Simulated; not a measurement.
# Charge state +1 of O_i (6-fold void) in SiO2 (P3_221)

Aim: the structure, spin and electronic states of O_i (6-fold void) in SiO2 (P3_221) with charge +1. The model is a cell of 72 host atoms with 1 O put in.

Calculated with an electronic-structure code; plane-wave PAW DFT, PBEsol; relaxation and single points of a defect supercell at fixed charge in a uniform background.

**1. The starting structure**

The cell holds 73 atoms: 24 Si and 49 O. Its edges and angles: a = 9.896 Å, b = 9.896 Å, c = 10.882 Å, α = 90.0°, β = 90.0°, γ = 120.0°. It derives from SiO2 (space group P3_221). Nearest the centre at fractional (0.463, 0.173, 0.405): O73 at 0.00 Å, O9 at 2.18 Å, Si3 at 2.18 Å, O17 at 2.19 Å, O40 at 2.19 Å, O23 at 2.19 Å, O7 at 2.37 Å, O43 at 2.63 Å. The cell carries charge +1.

Screening for the image-charge correction: ε∞ = (2.49, 2.49, 2.52), ε0 = (4.63, 4.63, 4.85), from a response run on this crystal (DFPT, PBEsol) at that run's own cell.

The cell's shortest repeat is 9.9 Å.

The total moment is held at 1 μB.

**2. Relaxing the atoms, PBEsol**

Each atom starts 0.05 Å or so off its site in a random direction. Forces are taken at one point at (¼, ¼, ¼). The cell holds 1 electron fewer than the neutral one, with a uniform background that keeps it neutral on the whole. The electron count is odd, so at least one spin is unpaired; this run locks the moment at 1 μB.

qp1_M1.relax/input.yaml reads:

```yaml
crystal:
  lattice:
    - [9.89647401, 0.0, 0.0]
    - [-4.94823701, 8.5705979, 0.0]
    - [0.0, 0.0, 10.88248217]
  atoms:
    - { symbol: Si, position: [0.0, 0.23513139, 0.16666667] }
    - { symbol: Si, position: [0.26486861, 0.26486861, 0.0] }
    - { symbol: Si, position: [0.23513139, 0.0, 0.33333333] }
    - { symbol: O, position: [0.07267881, 0.36643258, 0.27399048] }
    - { symbol: O, position: [0.29375378, 0.42732119, 0.44065715] }
    - { symbol: O, position: [0.13356742, 0.20624622, 0.10732382] }
    - { symbol: O, position: [0.20624622, 0.13356742, 0.39267618] }
    - { symbol: O, position: [0.42732119, 0.29375378, 0.05934285] }
    - { symbol: O, position: [0.36643258, 0.07267881, 0.22600952] }
    - { symbol: Si, position: [0.0, 0.23513139, 0.66666667] }
    - { symbol: Si, position: [0.26486861, 0.26486861, 0.5] }
    - { symbol: Si, position: [0.23513139, 0.0, 0.83333333] }
    - { symbol: O, position: [0.07267881, 0.36643258, 0.77399048] }
    - { symbol: O, position: [0.29375378, 0.42732119, 0.94065715] }
    - { symbol: O, position: [0.13356742, 0.20624622, 0.60732382] }
    - { symbol: O, position: [0.20624622, 0.13356742, 0.89267618] }
    - { symbol: O, position: [0.42732119, 0.29375378, 0.55934285] }
    - { symbol: O, position: [0.36643258, 0.07267881, 0.72600952] }
    - { symbol: Si, position: [0.0, 0.73513139, 0.16666667] }
    - { symbol: Si, position: [0.26486861, 0.76486861, 0.0] }
    - { symbol: Si, position: [0.23513139, 0.5, 0.33333333] }
    - { symbol: O, position: [0.07267881, 0.86643258, 0.27399048] }
    - { symbol: O, position: [0.29375378, 0.92732119, 0.44065715] }
    - { symbol: O, position: [0.13356742, 0.70624622, 0.10732382] }
    - { symbol: O, position: [0.20624622, 0.63356742, 0.39267618] }
    - { symbol: O, position: [0.42732119, 0.79375378, 0.05934285] }
    - { symbol: O, position: [0.36643258, 0.57267881, 0.22600952] }
    - { symbol: Si, position: [0.0, 0.73513139, 0.66666667] }
    - { symbol: Si, position: [0.26486861, 0.76486861, 0.5] }
    - { symbol: Si, position: [0.23513139, 0.5, 0.83333333] }
    - { symbol: O, position: [0.07267881, 0.86643258, 0.77399048] }
    - { symbol: O, position: [0.29375378, 0.92732119, 0.94065715] }
    - { symbol: O, position: [0.13356742, 0.70624622, 0.60732382] }
    - { symbol: O, position: [0.20624622, 0.63356742, 0.89267618] }
    - { symbol: O, position: [0.42732119, 0.79375378, 0.55934285] }
    - { symbol: O, position: [0.36643258, 0.57267881, 0.72600952] }
    - { symbol: Si, position: [0.5, 0.23513139, 0.16666667] }
    - { symbol: Si, position: [0.76486861, 0.26486861, 0.0] }
    - { symbol: Si, position: [0.73513139, 0.0, 0.33333333] }
    - { symbol: O, position: [0.57267881, 0.36643258, 0.27399048] }
    - { symbol: O, position: [0.79375378, 0.42732119, 0.44065715] }
    - { symbol: O, position: [0.63356742, 0.20624622, 0.10732382] }
    - { symbol: O, position: [0.70624622, 0.13356742, 0.39267618] }
    - { symbol: O, position: [0.92732119, 0.29375378, 0.05934285] }
    - { symbol: O, position: [0.86643258, 0.07267881, 0.22600952] }
    - { symbol: Si, position: [0.5, 0.23513139, 0.66666667] }
    - { symbol: Si, position: [0.76486861, 0.26486861, 0.5] }
    - { symbol: Si, position: [0.73513139, 0.0, 0.83333333] }
    - { symbol: O, position: [0.57267881, 0.36643258, 0.77399048] }
    - { symbol: O, position: [0.79375378, 0.42732119, 0.94065715] }
    - { symbol: O, position: [0.63356742, 0.20624622, 0.60732382] }
    - { symbol: O, position: [0.70624622, 0.13356742, 0.89267618] }
    - { symbol: O, position: [0.92732119, 0.29375378, 0.55934285] }
    - { symbol: O, position: [0.86643258, 0.07267881, 0.72600952] }
    - { symbol: Si, position: [0.5, 0.73513139, 0.16666667] }
    - { symbol: Si, position: [0.76486861, 0.76486861, 0.0] }
    - { symbol: Si, position: [0.73513139, 0.5, 0.33333333] }
    - { symbol: O, position: [0.57267881, 0.86643258, 0.27399048] }
    - { symbol: O, position: [0.79375378, 0.92732119, 0.44065715] }
    - { symbol: O, position: [0.63356742, 0.70624622, 0.10732382] }
    - { symbol: O, position: [0.70624622, 0.63356742, 0.39267618] }
    - { symbol: O, position: [0.92732119, 0.79375378, 0.05934285] }
    - { symbol: O, position: [0.86643258, 0.57267881, 0.22600952] }
    - { symbol: Si, position: [0.5, 0.73513139, 0.66666667] }
    - { symbol: Si, position: [0.76486861, 0.76486861, 0.5] }
    - { symbol: Si, position: [0.73513139, 0.5, 0.83333333] }
    - { symbol: O, position: [0.57267881, 0.86643258, 0.77399048] }
    - { symbol: O, position: [0.79375378, 0.92732119, 0.94065715] }
    - { symbol: O, position: [0.63356742, 0.70624622, 0.60732382] }
    - { symbol: O, position: [0.70624622, 0.63356742, 0.89267618] }
    - { symbol: O, position: [0.92732119, 0.79375378, 0.55934285] }
    - { symbol: O, position: [0.86643258, 0.57267881, 0.72600952] }
    - { symbol: O, position: [0.462931, 0.173328, 0.405135] }
  host:
    repeats: [2, 2, 2]
    atoms:
      - { symbol: Si, position: [0.0, 0.47026278, 0.33333333] }
      - { symbol: Si, position: [0.52973722, 0.52973722, 0.0] }
      # ... 7 more atoms of the perfect host
total_charge: 1
basis:
  ecutwfc: 420
  xc_grid: 2
hamiltonian:
  xc: pbesol
  pseudopotentials: { kind: paw, paw: { folder: soft_1 }, xc_functional: pbe }
kpoints:
  mp_grid: { grid: [1, 1, 1], shift: [0.25, 0.25, 0.25] }
magnetization:
  spin_polarized: true
  initial_magnetization: 1
  spin_locking: { lock_magnetization: hard }
scf:
  occupations: { method: fixed }
  max_iter: 100
output:
  forces: true
  charged_corrections:
    epsilon: [2.49, 2.49, 2.52]
    static_epsilon: [4.63, 4.63, 4.85]
    defect_position: [0.462931, 0.173328, 0.405135]
relax:
  f_tol: 0.02
  max_steps: 80
  random_displacement: { amplitude: 0.05, seed: 2747 }
checkpoint:
  write: "../qp1_M1.relax.run"
  compress: false
  write_wavefunctions: true
  write_every: 100000
```

Started as:

```
> dft run input.yaml --threads 4 --pin off --max-ram 7536MiB --backend cpu --events-out ev --progress --plain --runs-dir out
```

Numbers of over 12 decimals in the logs are rounded to 6 here.

What it wrote:

```text
[... repeated set-up lines and file paths are left out, and long positions are rounded to six places ...]
Engine: dft, aarch64-unknown-linux-gnu
Pseudopotentials: kind: paw
Pseudopotential: Si, paw, valence charge 4, recommended cutoff 420 eV (normal), soft_1/Si.paw
Pseudopotential: O, paw, valence charge 6, recommended cutoff 420 eV (normal), soft_1/O.paw
Functional definition: PBEsol
  exchange = pbesol_x
  correlation = pbesol_c
Crystal: 73 atoms, lattice volume = 923.038 Å³
Basis set: ecut = 420 eV, 18049 PW (Γ), exchange–correlation on 144×144×150 points (8 copies of the dense FFT grid, shifted against one another)
Bands: 268, of which v1, the nominal top of the filled ones, is band 195 counted from 1 (194 counted from 0)
Symmetry: 1 space group operations
k-points: 1
Non-local potential: Si, projectors of the file, l = 0: 2, l = 1: 2, l = 2: 1
Non-local potential: O, projectors of the file, l = 0: 2, l = 1: 2, l = 2: 1
PAW form: soft (Blöchl's): semilocal exchange-correlation on the pseudo side does not see the compensation charge
PAW frozen core: Si, regenerated for the run's functional, and the local potential with it (the file was generated under x = pbe(κ = 0.804, μ = 0.219515), c = pbe(β = 0.066725))
PAW frozen core: O, regenerated for the run's functional, and the local potential with it (the file was generated under x = pbe(κ = 0.804, μ = 0.219515), c = pbe(β = 0.066725))
PAW one-centre angular grid: Si, 110 points (default); XC on 64 Gauss nodes
PAW one-centre angular grid: O, 110 points (default); XC on 64 Gauss nodes
Initial density: superposition of atomic densities (chi_scale 0.1, normalization cell, long waves kept (reshape's long-wave potential 0.17 eV rms))
Starting moments: Σ|m| = 1 μB on 73 of 73 sites
Initial wavefunctions: pseudopotential atomic-orbital guess
Functional: x = pbesol(κ = 0.804, μ = 0.123457), c = pbesol(β = 0.046)
SCF iter   1: F=—  HF=-42514.329367 eV  |F-HF|=—  |Δ(HF+E_count)|=         —  Δρ=6.97e-2 (↑6.53e-2 ↓6.97e-2)  dr2=1.52e2  dr2_m=1.08e0  M=1.000 μB ∫|m|=1.049 μB  β_m=0.30  ethr=3.10e-3  ⟨swp⟩=5.0  Hψ=1744  notcnv=0  defer=136
preconditioner: auto → Resta (q_TF=auto, 2.362 Å⁻¹)  ε∞=2.8  [insulator: Δε(μ)=0.106 eV  Ē_g=17.820 eV  n_scr=212 (ndim 8)  ℏωp=24.1 eV  f_vac=0.007  ε∞_Penn≈2.8]
spin=Collinear: Resta preconditioning applied to the charge; magnetization (m = ρ↑ − ρ↓) channel mixes plain (no charge-response kernel on spin).
SCF iter   2: F=—  HF=-42480.109079 eV  |F-HF|=—  |Δ(HF+E_count)|=    3.42e1  Δρ=3.14e-2 (↑3.14e-2 ↓3.06e-2)  dr2=3.14e1  dr2_m=3.97e-1  M=1.000 μB ∫|m|=1.082 μB  β_m=0.40  ethr=3.10e-3  ⟨swp⟩=4.0  Hψ=958  notcnv=0  defer=143
SCF iter   3: F=—  HF=-42473.819665 eV  |F-HF|=—  |Δ(HF+E_count)|=    6.29e0  Δρ=2.16e-2 (↑2.06e-2 ↓2.16e-2)  dr2=9.46e0  dr2_m=3.31e-1  M=1.000 μB ∫|m|=1.089 μB  β_m=0.40  ethr=3.10e-3  ⟨swp⟩=3.0  Hψ=898  notcnv=0  defer=143
SCF iter   4: F=—  HF=-42473.905576 eV  |F-HF|=—  |Δ(HF+E_count)|=   8.59e-2  Δρ=2.36e-2 (↑2.36e-2 ↓2.31e-2)  dr2=2.91e1  dr2_m=4.10e-2  M=1.000 μB ∫|m|=1.060 μB  β_m=0.49  ethr=2.43e-3  ⟨swp⟩=2.5  Hψ=800  notcnv=0  defer=143  recentre
SCF iter   5: F=—  HF=-42474.428911 eV  |F-HF|=—  |Δ(HF+E_count)|=   5.23e-1  Δρ=1.57e-2 (↑1.47e-2 ↓1.57e-2)  dr2=7.01e0  dr2_m=1.08e-1  M=1.000 μB ∫|m|=1.164 μB  β_m=0.42  ethr=2.43e-3  ⟨swp⟩=3.0  Hψ=701  notcnv=0  defer=143
SCF iter   6: F=—  HF=-42473.825277 eV  |F-HF|=—  |Δ(HF+E_count)|=   6.04e-1  Δρ=9.75e-3 (↑9.75e-3 ↓9.72e-3)  dr2=3.60e0  dr2_m=4.83e-2  M=1.000 μB ∫|m|=1.238 μB  β_m=0.56  ethr=1.80e-3  ⟨swp⟩=2.0  Hψ=557  notcnv=0  defer=143
SCF iter   7: F=—  HF=-42473.609180 eV  |F-HF|=—  |Δ(HF+E_count)|=   2.16e-1  Δρ=8.70e-3 (↑8.70e-3 ↓7.00e-3)  dr2=2.43e0  dr2_m=1.13e-1  M=1.000 μB ∫|m|=1.478 μB  β_m=0.48  ethr=9.26e-4  ⟨swp⟩=2.0  Hψ=598  notcnv=0  defer=143
SCF iter   8: F=—  HF=-42473.469517 eV  |F-HF|=—  |Δ(HF+E_count)|=   1.40e-1  Δρ=6.37e-3 (↑6.31e-3 ↓6.37e-3)  dr2=1.45e0  dr2_m=1.53e-1  M=1.000 μB ∫|m|=1.599 μB  β_m=0.74  ethr=6.25e-4  ⟨swp⟩=2.0  Hψ=555  notcnv=0  defer=140
SCF iter   9: F=—  HF=-42473.486598 eV  |F-HF|=—  |Δ(HF+E_count)|=   1.71e-2  Δρ=5.25e-3 (↑4.57e-3 ↓5.25e-3)  dr2=1.10e0  dr2_m=6.95e-2  M=1.000 μB ∫|m|=1.825 μB  β_m=0.86  ethr=3.72e-4  ⟨swp⟩=2.5  Hψ=698  notcnv=0  defer=143
SCF iter  10: F=—  HF=-42473.401031 eV  |F-HF|=—  |Δ(HF+E_count)|=   8.56e-2  Δρ=4.08e-3 (↑4.08e-3 ↓3.96e-3)  dr2=6.67e-1  dr2_m=1.19e-2  M=1.000 μB ∫|m|=1.882 μB  β_m=0.70  ethr=2.84e-4  ⟨swp⟩=3.0  Hψ=824  notcnv=0  defer=143
SCF iter  11: F=—  HF=-42473.366218 eV  |F-HF|=—  |Δ(HF+E_count)|=   3.48e-2  Δρ=2.79e-3 (↑2.58e-3 ↓2.79e-3)  dr2=4.04e-1  dr2_m=3.56e-3  M=1.000 μB ∫|m|=1.895 μB  β_m=0.75  ethr=1.72e-4  ⟨swp⟩=2.0  Hψ=625  notcnv=0  defer=143
SCF iter  12: F=—  HF=-42473.674105 eV  |F-HF|=—  |Δ(HF+E_count)|=   3.08e-1  Δρ=1.99e-2 (↑1.99e-2 ↓1.87e-3)  dr2=5.66e0  dr2_m=8.94e-1  M=1.000 μB ∫|m|=2.990 μB  β_m=0.62  ethr=1.04e-4  ⟨swp⟩=2.5  Hψ=702  notcnv=0  defer=143  recentre
SCF iter  13: F=—  HF=-42473.411693 eV  |F-HF|=—  |Δ(HF+E_count)|=   2.62e-1  Δρ=1.58e-2 (↑1.58e-2 ↓1.10e-3)  dr2=3.27e0  dr2_m=5.97e-1  M=1.000 μB ∫|m|=2.959 μB  β_m=0.25  ethr=1.04e-4  ⟨swp⟩=2.5  Hψ=704  notcnv=0  defer=143
[...]
relax step   9: F+E_penalty+E_count = -42477.71644086 eV  Δ(F+E_penalty+E_count) = -8.701e-2 eV  max|allowed force component| = 4.377e-1 eV/Å  Δτ_max = 0.1246 Å  (6 SCF iters, dr2 threshold 1.00e-4 eV, accepted)
relax step  10: F+E_penalty+E_count = -42477.67371778 eV  Δ(F+E_penalty+E_count) = +4.272e-2 eV  max|allowed force component| = 4.692e-1 eV/Å  Δτ_max = 0.2000 Å  (8 SCF iters, dr2 threshold 2.09e-5 eV, rejected (line search))
relax step  11: F+E_penalty+E_count = -42477.75160917 eV  Δ(F+E_penalty+E_count) = -3.517e-2 eV  max|allowed force component| = 1.111e-1 eV/Å  Δτ_max = 0.0905 Å  (10 SCF iters, accepted)
relax step  12: F+E_penalty+E_count = -42477.75496481 eV  Δ(F+E_penalty+E_count) = -3.356e-3 eV  max|allowed force component| = 9.491e-2 eV/Å  Δτ_max = 0.0388 Å  (9 SCF iters, dr2 threshold 7.94e-7 eV, accepted)
relax step  13: F+E_penalty+E_count = -42477.75779568 eV  Δ(F+E_penalty+E_count) = -2.831e-3 eV  max|allowed force component| = 3.134e-2 eV/Å  Δτ_max = 0.0242 Å  (8 SCF iters, dr2 threshold 5.80e-7 eV, accepted)
[...]
relax step  14: F+E_penalty+E_count = -42477.75805099 eV  Δ(F+E_penalty+E_count) = -2.553e-4 eV  max|allowed force component| = 8.532e-3 eV/Å  Δτ_max = 0.0057 Å  (7 SCF iters, accepted)
NSCF: frozen V_eff on 1 k-points
the band table was solved once a step of the walk had ended and its energy, with any forces and stress, was formed, with the checks that follow a solve (2888 applications of the Hamiltonian). They found nothing against the state; [...]
SCF converged after 7 iterations
Stability checked in part: among states of this total moment the steps that led to this state did not find it unstable. No probe was made; neither looks for a lower state of another moment (fixed_total_moment; see scf.lower_state_search)
Magnetization: 1.0000 μB (195.0000 up, 194.0000 down)
Absolute magnetization: 1.0751 μB (∫|ρ↑−ρ↓|, with the PAW one-centre terms)
Spin contamination: 0.0020 ħ² per cell (⟨S²⟩ above its minimum at these occupations)
Per-site moments (μB) at R_I (Å): [(3.549310035886926e-6, 0.667662), (4.398147598017022e-5, 0.667223), (-0.000315752, 0.664239), [... 70 left out ...]
Free energy (F): -42477.758051 eV
Harris-Foulkes:  -42477.758051 eV  (|F-HF|=1.45e-8)
Internal energy: -42477.758051 eV  (E = F + TS)
E sigma→0 (E₀):  -42477.758051 eV
Fermi energy:    2.401146 (↑ 2.394181, ↓ 2.401146) eV
--- Per-component energies (eV) ---
  E_band       = -1744.699716
  E_kinetic    = 9439.132417
  E_local      = -23843.972026  (includes V_loc(G=0)·N_el)
  E_nonlocal   = 3109.918876
  E_hartree    = 8691.213955
  E_xc         = -4818.535411
  E_vxc        = -5608.518427  (∫ρ·V_xc dr)
  E_paw        = -19687.513106  (= ΣΔE_a)
  E_vpaw       = -2223.728472  (= ΣTr[D̂ρ^β])
  E_aug_tail   = 0.040669  (compensation charges beyond the density's cutoff)
  E_ewald      = -15370.529991
  E_core_change = 2.486565  (= ΣΔE_core)
  E_smearing   = -0.000000  (= −TS)
  E_closure    = 0.000000  (closes the sum)
  E_deformation_potential = 11.774479  (in the stress; not in F)
  Σ components = -42477.758051   (vs F -42477.758051, Δ=0.00e0)
--- Forces (eV/Å), atoms counted from 1 ---
  atom   1  Si     0.00284476     0.00031415     0.00200452
  atom   2  Si     0.00164219    -0.00436860     0.00278556
  atom   3  Si    -0.00582492     0.00329522    -0.00725873
  [... 3 atoms left out ...]
  atom   7  O      0.00048755    -0.00029348     0.00050019
  [... 1 atom left out ...]
  atom   9  O      0.00172201     0.00191529     0.00201664
  [... 7 atoms left out ...]
  atom  17  O     -0.00651818     0.00172809    -0.00795286
  [... 5 atoms left out ...]
  atom  23  O      0.00091966    -0.00130096    -0.00172630
  [... 13 atoms left out ...]
  atom  37  Si    -0.00076941     0.00245571     0.00060494
  [... 2 atoms left out ...]
  atom  40  O     -0.00312647    -0.00633793    -0.00030939
  [... 2 atoms left out ...]
  atom  43  O     -0.00117159    -0.00270647    -0.00044283
  [... 7 atoms left out ...]
  atom  51  O     -0.00276447    -0.00099343    -0.00164458
  [... 21 atoms left out ...]
  atom  73  O      0.00785266     0.00453875    -0.00218298
  max |Σ_I F_I| component: 7.27e-5 eV/Å
--- Charged-cell corrections in eV (Makov–Payne, q = +1.000 e, ε = [4.630, 4.630, 4.850]) ---
  F (periodic)     = -42477.758051  (uncorrected; the corrections below are reported, never added to it)
  E_corr1          = +0.446651  (monopole, q²α_M/2ε̄L, of the cell on which ε is isotropic)
  F Makov-Payne    = -42477.311400  (F + E_corr1; no measured alignment; for a localised charge, not one spread in a band: unchecked)
  no potential alignment in this run, which stands beside a crystal: run the host's input off dft write-host-input, and read the two finished runs by dft place-levels (neither reads a slab, a wire or a sheet, whose cell leaves a vacuum)
--- Band table (eV) ---
  k-point 0 ↑: bands = ["-21.3314", "-16.7975", "-16.6819", "-16.5645", [... 260 left out ...] "13.9950", "14.0782", "14.1238", "14.1504"]
  k-point 0 ↓: bands = ["-20.8731", "-16.7918", "-16.6724", "-16.5599", [... 260 left out ...] "14.0006", "14.0872", "14.1298", "14.1569"]
--- Relaxed structure (14 steps of the walk, 13 accepted, 0 SCFs on fresh bases) ---
  F+E_penalty+E_count = -42477.75805099 eV   max|allowed force component| = 8.532e-3 eV/Å
  atoms:
    - { symbol: Si, position: [-0.003894, 0.234873, 0.164381] }
    - { symbol: Si, position: [0.262942, 0.268186, -0.001988] }
    - { symbol: Si, position: [0.226733, -0.004679, 0.332525] }
    [... 3 atoms left out ...]
    - { symbol: O, position: [0.173545, 0.110798, 0.398294] }
    [... 1 atom left out ...]
    - { symbol: O, position: [0.358862, 0.081080, 0.227733] }
    [... 7 atoms left out ...]
    - { symbol: O, position: [0.419697, 0.263919, 0.548027] }
    [... 5 atoms left out ...]
    - { symbol: O, position: [0.288287, 0.923073, 0.438161] }
    [... 13 atoms left out ...]
    - { symbol: Si, position: [0.496612, 0.236749, 0.163560] }
    [... 2 atoms left out ...]
    - { symbol: O, position: [0.579460, 0.373501, 0.267314] }
    [... 2 atoms left out ...]
    - { symbol: O, position: [0.703997, 0.129963, 0.395971] }
    [... 7 atoms left out ...]
    - { symbol: O, position: [0.649452, 0.212370, 0.616614] }
    [... 21 atoms left out ...]
    - { symbol: O, position: [0.472117, 0.226501, 0.444075] }
```

The job ended after 7.7 min (4 threads of Arm Neoverse V1, shared host; peak memory 2.7 GiB; 30 min of CPU time).

Step by step:

```csv
step,energy less that of the first step (eV),largest force component (eV/Å)
1,0.0000,3.9148
2,-1.6190,2.6767
3,-2.8487,0.5729
4,-2.9925,0.7596
5,-3.4639,1.6544
6,-3.9515,1.2004
7,-4.2137,0.7741
8,-4.2654,1.3264
9,-4.3524,0.4377
10,-4.3097,0.4692
11,-4.3876,0.1111
12,-4.3909,0.0949
13,-4.3937,0.0313
14,-4.3940,0.0085
```

Relaxation step 10 was tried and not accepted.

The atoms that moved most (Å, from the sites as typed, ahead of the random displacement, the mean shift of all atoms taken out):

```csv
atom,dx,dy,dz,length
O73,-0.171,0.454,0.423,0.643
O17,0.073,-0.258,-0.124,0.295
O7,-0.210,-0.197,0.060,0.294
Si46,0.171,-0.064,0.151,0.237
Si11,-0.186,-0.118,-0.067,0.230
O51,0.128,0.051,0.100,0.170
O15,0.054,0.071,0.126,0.154
O9,-0.115,0.070,0.018,0.136
```

The largest force component ends at 0.0085 eV/Å, within the tolerance of 0.02 eV/Å. The energy fell by 4.39 eV, counted from the randomly displaced start.

Neighbours of O73 at the end:

```csv
atom,distance (Å)
O17,1.370
O40,2.324
Si11,2.497
Si46,2.606
O23,2.621
O51,2.621
O7,2.628
Si3,2.655
O9,2.694
```

Among the atoms that came to bonding distance: O17–O73 1.37 Å (from 2.19).

[end of part 1 of 2]

[Logs are printed without paths, hosts, clocks, repeated set-up lines and the standing remarks that a program may print on its own settings, such as how far it seeks lower states.]

[Hosts, paths, dates, database ids (printed as entryN), source tags and the programs' standing remarks are cut or masked in the printed files.]

[A defect's name tells the site on which it was built; relaxed atoms can leave that site.]

[For some hosts the program warned that the k-mesh of the response run may be too coarse for force constants and the static dielectric constant; such warnings are not shown here.]
